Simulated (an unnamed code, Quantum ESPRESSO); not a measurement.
# Gd2O3 (P-3m1): modes at Γ and the response to a field, part 4 of 4

Aim: the zone-centre modes of Gd2O3 (P-3m1).

Quantum ESPRESSO 7.5; DFT PBEsol, scalar-relativistic, plane waves, PseudoDojo norm-conserving, 4f in core pseudopotentials.

So far, highest mode moved by the LO-TO term (cm⁻¹): step 9 (the LO-TO splitting (1 0 0)) 606; step 10 (the LO-TO splitting (0 0 1)) 539; step 11 (modes along a direction of q (1 1 1)) 588; step 12 (a second program, PBEsol norm-conserving) 607.

### 14. Cross-check with the unnamed code

The same cell goes through another code, with its own cutoff. It uses its own PAW datasets, so the potentials differ. Its k mesh is centred on Γ.

This step: DFT PBEsol, scalar-relativistic, plane waves, PAW (unnamed code).

input.yaml

```yaml
crystal:
  lattice:
    - [3.6813636667, 0.0, 0.0]
    - [-1.8406818333, 3.1881544559, 0.0]
    - [0.0, 0.0, 5.810410135]
  atoms:
    - { symbol: Gd, position: [0.6666666667, 0.3333333333, 0.7508933993] }
    - { symbol: Gd, position: [0.3333333333, 0.6666666667, 0.2491066007] }
    - { symbol: O, position: [0.0, 0.0, 0.0] }
    - { symbol: O, position: [0.6666666667, 0.3333333333, 0.3547656665] }
    - { symbol: O, position: [0.3333333333, 0.6666666667, 0.6452343335] }
kpoints:
  mp_grid: { grid: [9, 9, 4] }
hamiltonian:
  xc: pbesol
scf:
  occupations: { method: fixed }
output:
  eigenvalues: true
phonons:
  method: dfpt
  dielectric: true
  rigid_motions: translations
```

Run with:

```console
$ dft run input.yaml --threads 4 --pin off --max-ram 16384MiB --backend cpu --events-out ev --progress --plain --runs-dir out
```

Numbers of over 12 decimals in the logs are rounded to 6 here.

The log of the run:

```text
Engine: dft, aarch64-unknown-linux-gnu
Pseudopotentials: kind: paw
Pseudopotential: Gd, paw, valence charge 18, recommended cutoff 420 eV (normal), Gd.paw
Pseudopotential: O, paw, valence charge 6, recommended cutoff 420 eV (normal), O.paw
Functional definition: PBEsol
  exchange = pbesol_x
  correlation = pbesol_c
Crystal: 5 atoms, lattice volume = 68.195 Å³
Basis set: ecut = 420 eV, 1351 PW (Γ), exchange–correlation on 50×50×80 points (8 copies of the dense FFT grid, shifted against one another)
Bands: 33, of which v1, the nominal top of the filled ones, is band 27 counted from 1 (26 counted from 0)
Symmetry: 12 space group operations
k-points: 95 of 324 (irreducible under 2 space group operations, time reversal used)
Non-local potential: Gd, projectors of the file, l = 0: 3, l = 1: 2, l = 2: 2, l = 3: 3
Non-local potential: O, projectors of the file, l = 0: 2, l = 1: 2, l = 2: 1
PAW form: soft (Blöchl's): semilocal exchange-correlation on the pseudo side does not see the compensation charge
PAW frozen core: Gd, regenerated for the run's functional, and the local potential with it (the file was generated under x = pbe(κ = 0.804, μ = 0.219515), c = pbe(β = 0.066725))
PAW frozen core: O, regenerated for the run's functional, and the local potential with it (the file was generated under x = pbe(κ = 0.804, μ = 0.219515), c = pbe(β = 0.066725))
PAW one-centre angular grid: Gd, 590 points (default); XC on 64 Gauss nodes
PAW one-centre angular grid: O, 110 points (default); XC on 64 Gauss nodes
Initial density: superposition of atomic densities (neutral atoms: chi_scale 0, normalization atom), corrected by the library's trained network
Initial wavefunctions: pseudopotential atomic-orbital guess
Functional: x = pbesol(κ = 0.804, μ = 0.123457), c = pbesol(β = 0.046)
SCF iter   1: F=—  HF=-20132.712399 eV  |F-HF|=—  |Δ(HF+E_count)|=         —  Δρ=3.09e-2  dr2=5.35e-1  ethr=1.77e-3  ⟨swp⟩=4.0  Hψ=11119  notcnv=0  defer=28
preconditioner: auto → Resta (q_TF=auto, 2.624 Å⁻¹)  ε∞=16.7  [insulator: Δε(μ)=0.000 eV  Ē_g=8.031 eV  n_scr=22 (ndim 8)  ℏωp=31.8 eV  f_vac=0.030  ε∞_Penn≈16.7]
SCF iter   2: F=—  HF=-20133.128913 eV  |F-HF|=—  |Δ(HF+E_count)|=   4.17e-1  Δρ=1.30e-1  dr2=3.64e0  ethr=9.91e-4  ⟨swp⟩=2.9  Hψ=6375  notcnv=0  defer=257  recentre
SCF iter   3: F=—  HF=-20132.712493 eV  |F-HF|=—  |Δ(HF+E_count)|=   4.16e-1  Δρ=4.72e-2  dr2=5.18e-1  ethr=9.91e-4  ⟨swp⟩=3.6  Hψ=7560  notcnv=0  defer=201
SCF iter   4: F=—  HF=-20132.646654 eV  |F-HF|=—  |Δ(HF+E_count)|=   6.58e-2  Δρ=1.14e-2  dr2=7.45e-2  ethr=9.59e-4  ⟨swp⟩=2.0  Hψ=3890  notcnv=0  defer=252
SCF iter   5: F=—  HF=-20132.633938 eV  |F-HF|=—  |Δ(HF+E_count)|=   1.27e-2  Δρ=5.14e-3  dr2=1.18e-2  ethr=1.38e-4  ⟨swp⟩=2.1  Hψ=4838  notcnv=0  defer=361
[...]
SCF iter  20: F=—  HF=-20132.632019 eV  |F-HF|=—  |Δ(HF+E_count)|=  2.07e-10  Δρ=1.04e-6  dr2=1.03e-9  ethr=6.87e-12  ⟨swp⟩=2.2  Hψ=5699  notcnv=0  defer=22
SCF iter  21: F=—  HF=-20132.632019 eV  |F-HF|=—  |Δ(HF+E_count)|=  2.55e-11  Δρ=1.01e-6  dr2=3.15e-10  ethr=1.91e-12  ⟨swp⟩=2.6  Hψ=5764  notcnv=0  defer=22
SCF iter  22: F=—  HF=-20132.632019 eV  |F-HF|=—  |Δ(HF+E_count)|=  3.64e-12  Δρ=1.53e-6  dr2=4.71e-10  ethr=1.00e-12  ⟨swp⟩=2.0  Hψ=3887  notcnv=0  defer=22
SCF iter  23: F=-20132.632019 eV  HF=-20132.632019 eV  |F-HF|=7.28e-12  |Δ(HF+E_count)|=  4.00e-11  Δρ=2.24e-7  dr2=1.27e-11  ethr=1.00e-12  ⟨swp⟩=9.0  Hψ=20246  notcnv=0
WARN: a fill by count may have filled part of one level: at k-index 2 the highest filled band, 13.618211 eV, and the lowest empty band, 13.618211 eV, stand 1.066e-14 eV apart, within the solve's uncertainty, 1.000e-5 eV. If they are one level, whatever splits it, however little, can move the result. A smearing (`scf.occupations.method` with a `width`) well over the split that the run's distortions make, where the dec [...]
SCF 1 converged in 23 iterations: F = -20132.632019 eV  dr2 = 1.27e-11
[...]
NSCF: frozen V_eff on 95 k-points
Step failed. What follows is not a result of the run: it is the report of the last solve that finished, which converged after 23 SCF iterations.
Free energy (F): -20132.632019 eV
Harris-Foulkes:  -20132.632019 eV  (|F-HF|=7.28e-12)
Internal energy: -20132.632019 eV  (E = F + TS)
E sigma→0 (E₀):  -20132.632019 eV
Fermi energy:    13.621313 eV
--- Per-component energies (eV) ---
  E_band       = 161.197698
  E_kinetic    = 1340.446078
  E_local      = -4458.725365  (includes V_loc(G=0)·N_el)
  E_nonlocal   = 740.668346
  E_hartree    = 1821.968763
  E_xc         = -685.281618
  E_vxc        = -789.891915  (∫ρ·V_xc dr)
  E_paw        = -13146.800413  (= ΣΔE_a)
  E_vpaw       = -315.244186  (= ΣTr[D̂ρ^β])
  E_aug_tail   = 0.007253  (compensation charges beyond the density's cutoff)
  E_ewald      = -5746.343269
  E_core_change = 1.428205  (= ΣΔE_core)
  E_smearing   = -0.000000  (= −TS)
  E_closure    = -0.000000  (closes the sum)
  Σ components = -20132.632019   (vs F -20132.632019, Δ=0.00e0)
--- Band table (eV; the first three rows and the last of 95) ---
  k-point 0: bands = [... 23 lower, 13.5773, 13.6188, 13.6213, 13.6213, 13.6271, 13.6471, 13.6471, 13.7781, ... 2 higher]
  k-point 1: bands = [... 23 lower, 13.5603, 13.6160, 13.6160, 13.6200, 13.6259, 13.6285, 13.6285, 13.7719, ... 2 higher]
  k-point 2: bands = [... 23 lower, 13.5579, 13.5751, 13.5751, 13.6182, 13.6182, 13.6228, 13.6230, 13.7697, ... 2 higher]
  k-point 94: bands = [... 23 lower, 13.5049, 13.5306, 13.5788, 13.5844, 13.6213, 13.6545, 13.7056, 13.7502, ... 2 higher]
End of that report.
Error: ε∞ and Z* need a gap, but bands filled by count overlap by 0.032880 eV on the k mesh, or with points off the mesh included. The figure reads 0.000000 also where such a point narrows the gap to 0.001 eV or less. If this mesh's own density or exchange is what closes the gap, use a denser `kpoints.mp_grid`. A phonon run with neither `phonons.dielectric: true` nor `phonons.dynamical_quadrupoles: true` can take another functional's tensors in `phonons.non_analytic_term`, where the input allows that key. Under `scf.occupations.method: fixed` the tensors of the counted bands are given, unless the bands meet at a point or the displacements are in a larger cell than the response's
```

Elapsed: 7.1 s, on 4 threads of Arm Neoverse V2, shared host; peak memory 0.48 GiB.

The run ended with an error.

### 15. Summary of results

```yaml
space_group_after_relaxation: P-3m1
volume_per_atom: 13.6 Å³
gap_on_the_k_mesh: 4.03 eV
highest_optical_zone_centre_mode_no_lo_to_term: 492.9 cm⁻¹
lowest_optical_zone_centre_mode: 106.0 cm⁻¹
highest_mode_moved_by_the_lo_to_term: 606.3 cm⁻¹
mean_high_frequency_dielectric_constant: 4.63
largest_born_charge_in_size_third_of_the_trace: 3.85 e
mean_static_dielectric_constant: 21.4
imaginary_optical_modes_at_the_zone_centre_no_q_mesh_in_this_session: none
largest_difference_from_dft_pseudodojo: 4.41 cm⁻¹
```

**Reading.** At the PBEsol level the optical modes of Gd2O3 (P-3m1) at the zone centre (no LO-TO term) run from 106 to 493 cm⁻¹. Along the directions run, the highest mode that the macroscopic field moves lies at 606 cm⁻¹. Lattice motion raises the mean dielectric constant from 4.634 to 21.41. Of the 12 optical modes, 6 are Raman active alone and 6 are infrared active alone; inversion symmetry keeps the two sets apart. QE PseudoDojo and the unnamed code, PseudoDojo differ by 2.0 cm⁻¹ in the root mean square and by 4.4 cm⁻¹ at most, 0.9 % of the highest mode compared (acoustic modes at Γ left out). These are harmonic frequencies at zero temperature: anharmonic shifts and linewidths and thermal expansion are left out. Spin-orbit coupling is left out, which can matter for the heavy elements here. The 4f electrons are frozen in the core as for a trivalent ion, in files made for PBE, so their moments and any magnetic order are left out. The structure comes from a database and need not be the phase that is stable at ambient conditions.

[Host names and launcher messages were left out of these logs when they were recorded.]

[Logs are printed without paths, hosts, clocks, repeated set-up lines and the standing remarks that a program may print on its own settings, such as how far it seeks lower states.]

[Hosts, paths, dates, database ids (printed as entryN), source tags and the programs' standing remarks are cut or masked in the printed files.]
